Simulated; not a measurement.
# Bands by layer and vacuum level of monolayer T-SnS2, part 2 of 2

Aim: the bands that angle-resolved photoemission would see on monolayer T-SnS2, and the vacuum level.

DFT, PBEsol, plane-wave PAW, default files, scalar-relativistic (the session's first sound run).

So far, gap on the k-mesh (eV): step 3 (relaxation) 1.54.

## Step 4: Layer-resolved bands, DOS and potential (continued)

Table of broadened DOS, unweighted empty DOS by E, zero at the valence-band maximum; read off at these points:

```tsv
E (eV)	broadened DOS, unweighted empty DOS (states/eV/cell)
-0.94	0
-0.74	0
-0.54	0
-0.34	0
-0.04	0
0.16	0
0.36	0
0.56	8.7e-6
0.76	2.7e-4
0.96	0.00405
1.26	0.0698
1.46	0.227
1.66	0.469
1.86	0.696
2.06	0.847
2.26	1.05
2.56	1.69
2.66	1.81
2.76	1.79
2.96	1.40
3.16	0.763
3.36	0.258
3.56	0.0648
3.86	0.0773
4.06	0.146
4.26	0.224
4.46	0.417
4.66	0.836
4.86	1.35
5.16	1.77
5.36	1.70
5.56	1.96
5.76	2.61
5.96	3.53
6.16	4.39
6.26	4.54
6.46	4.35
6.66	3.96
6.86	3.55
7.06	3.10
```

Recipe: projected DOS times atomic cross section and asymmetry factor (unpolarised light, 54.7° from the beam), occupied states only, Fermi edge at 77 K, a Lorentzian width of 0.2 eV growing by 0.08 eV per eV of binding energy, and a resolution of 0.35 eV. Each atom is damped by exp[−depth/(λ cos θ)], θ = 0° from the normal, λ from the universal curve. Curves are cut 10 eV under the photon energy, above any shell that the free atom's threshold puts out of reach, or at the lower edge of the window: 10 eV at 21.2 eV, 22.7 eV at 100 eV, 22.7 eV at 600 eV, 22.7 eV at 1486.7 eV and 22.7 eV at 5414.7 eV. Matrix elements of the solid and inelastic losses aren't modelled, nor non-dipole terms, which matter above 3 keV.

How the area divides among the shells (%):

```tsv
shell	21.2 eV	100 eV	600 eV	1486.7 eV	5414.7 eV
S 3s	0.0	11.8	6.6	8.2	15.9
S 3p	91.6	33.3	9.0	5.4	3.3
Sn 5s	0.1	1.1	1.0	1.7	6.7
Sn 5p	8.3	0.6	1.0	1.7	4.5
Sn 4d	0.0	53.2	82.4	82.9	69.5
```

Regions along c: top from 10.1 to 14.4 Å, middle from 8.4 to 9.6 Å.

States with weight above 0.08 nearest the zero at K of the zone, within the window kept, -7.0 to 6.2 eV (levels that the program groups as degenerate share a row):

```tsv
E (eV)	weight, total	weight, top	weight, middle
-7.04	1.00	0.15	0.39
-3.68	2.00	0.53	0.51
-3.26	1.00	0.33	0.07
-0.69	2.00	0.68	0.26
2.70	1.00	0.34	0.21
6.12	2.00	0.52	0.66
```

States with weight above 0.08 nearest the zero at Γ of the zone, within the window kept, -7.0 to 6.2 eV (levels that the program groups as degenerate share a row):

```tsv
E (eV)	weight, total	weight, top	weight, middle
-4.97	1.00	0.30	0.29
-0.91	1.00	0.31	0.13
-0.49	2.00	0.64	0.24
-0.09	2.00	0.69	0.19
2.50	1.00	0.21	0.22
3.76	1.00	0.22	0.20
5.42	2.00	0.36	0.78
```

States with weight above 0.08 nearest the zero at M of the zone, within the window kept, -7.0 to 6.2 eV (levels that the program groups as degenerate share a row):

```tsv
E (eV)	weight, total	weight, top	weight, middle
-6.82	1.00	0.20	0.33
-4.48	1.00	0.29	0.18
-2.30	1.00	0.26	0.22
-2.10	1.00	0.31	0.21
-0.54	1.00	0.31	0.16
-0.27	1.00	0.38	0.05
1.54	1.00	0.28	0.24
4.70	1.00	0.26	0.15
6.18	1.00	0.29	0.23
```

The largest force component on a free atom is 0.042 eV/Å, a little over the usual target of 0.03 eV/Å.

## Step 5: With spin–orbit coupling

This step: DFT, PBEsol, plane-wave PAW, default files, with spin-orbit coupling.

Spin–orbit coupling splits and shifts levels of heavy atoms, so the bands are solved again with spinors.

input.yaml

```yaml
crystal:
  lattice:
    - [3.6389999998, 0.0, 0.0]
    - [-1.8194999999, 3.1514664442, 0.0]
    - [0.0, 0.0, 17.934]
  atoms:
    - { symbol: S, position: [0.3333333333, 0.6666666667, 0.5821277096] }
    - { symbol: Sn, position: [0.0, 0.0, 0.5] }
    - { symbol: S, position: [0.6666666667, 0.3333333333, 0.4178722904] }
kpoints:
  mp_grid: { grid: [12, 12, 1] }
  band_path:
    path:
      - [0.3333333333333, 0.3333333333333, 0.0]
      - [0.0, 0.0, 0.0]
      - [0.5, 0.0, 0.0]
      - [0.3333333333333, 0.3333333333333, 0.0]
    npoints: 20
scf:
  occupations: { method: fermi_dirac, width: 0.02 }
  n_extra_bands: 16
hamiltonian:
  xc: pbesol
  pseudopotentials: { kind: paw_fr }
output:
  forces: true
  write_potential: true
  volumetric_format: []
  fatbands: true
magnetization:
  noncollinear: true
  spin_orbit: true
```

Launch:

```bash
$ dft run input.yaml --threads 4 --pin off --max-ram 10240MiB --backend cpu --events-out ev --progress --plain --runs-dir out
```

Elapsed: 21 s, on 4 threads of Intel Xeon Platinum 8559C (Emerald Rapids), shared host; peak memory 1.1 GiB.

This step gave:

| Item | Value |
| --- | --- |
| free energy | -7722.9033 eV |
| Fermi energy | -1.662 eV |
| gap on the k-mesh | 1.545 eV |
| gap on the path | 1.54 eV |
| least direct gap on the path | 1.814 eV |
| valence top on path | 0.0053 eV |
| ionisation potential, upper face | 6.751 eV |
| upper vacuum level less the lowest empty level (Kohn–Sham affinity) | 5.205 eV |
| ionisation potential, lower face | 6.751 eV |

The electronic bands at the labelled points (eV, zero at the valence-band maximum; v1 is the highest filled band, c1 the lowest empty one):

```tsv
point	v4	v3	v2	v1	c1	c2
K	-0.69	-0.69	-0.68	-0.68	2.71	2.71
halfway	-0.86	-0.86	-0.36	-0.36	2.95	2.95
Γ	-0.11	-0.11	-0.07	-0.07	2.50	2.50
halfway	-0.65	-0.65	-0.07	-0.07	2.61	2.61
M	-0.54	-0.54	-0.27	-0.27	1.54	1.54
halfway	-0.77	-0.77	-0.50	-0.50	2.35	2.35
K	-0.69	-0.69	-0.68	-0.68	2.71	2.71
```

The two runs compared:

```tsv
quantity	this run	base run	difference
ionisation potential, upper face (eV)	6.7507	6.7533	-0.00260
upper vacuum level less the lowest empty level (Kohn–Sham affinity) (eV)	5.2054	5.2114	-0.00600
gap on the k-mesh (eV)	1.5453	1.5420	0.00338
```

On this path the gap is indirect, 1.54 eV, with the valence top between Γ and M and the conduction bottom at M. The least direct gap is 1.81 eV.

## Step 6: Outcome

```
ionisation potential          : 6.75 eV
electron affinity (Kohn–Sham) : 5.21 eV
```

What this shows: The valence top of monolayer T-SnS2 lies 6.75 eV below the vacuum and the lowest empty level 5.21 eV without spin–orbit coupling (6.75 and 5.21 eV with it). The gap on the path is indirect, from a point between Γ and M to M; with spin–orbit coupling it is indirect, from a point between Γ and M to M, 1.54 eV. The scalar-relativistic gap is 0.17 eV wider than in the crystal as given, the usual direction, since the bands that disperse along the stacking narrow in few sheets; relaxation of the sheet may add to it. At 21.2 eV the valence spectrum has its highest listed peaks within 9.55 eV at 0.5 eV (S 3p) and 2.2 eV (S 3p). At 1486.7 eV the valence spectrum has its highest listed peaks within 13 eV at 0.5 eV (S 3p), 2.2 eV (S 3p), 3.9 eV (mixed, S 3p leading), 6.6 eV (mixed, Sn 5s leading) and 11.2 eV (S 3s), and the deeper Sn 4d line at 20.7 eV is higher still (without the spin–orbit splitting that a measurement shows). The shell named is the one with most of the intensity, cross sections included, not always the one with most states there. With spin-orbit coupling on, the ionisation potential stays within 0.02 eV. The in-plane lattice is the parent's, not this functional's own, and band edges are sensitive to such strain. Semilocal functionals put filled localised shells such as Sn 4d too near the top of the filled states. The affinity uses the Kohn–Sham gap, which is too small, so the true affinity is lower and the true ionisation potential usually higher.

[Logs are printed without paths, hosts, clocks, repeated set-up lines and the standing remarks that a program may print on its own settings, such as how far it seeks lower states.]

[Hosts, paths, dates, database ids (printed as entryN), source tags and the programs' standing remarks are cut or masked in the printed files.]

[Maps of the electrostatic potential energy from the program leave out the sawtooth potential of an applied field or a dipole correction, so their vacuum need not be flat; work functions include it.]
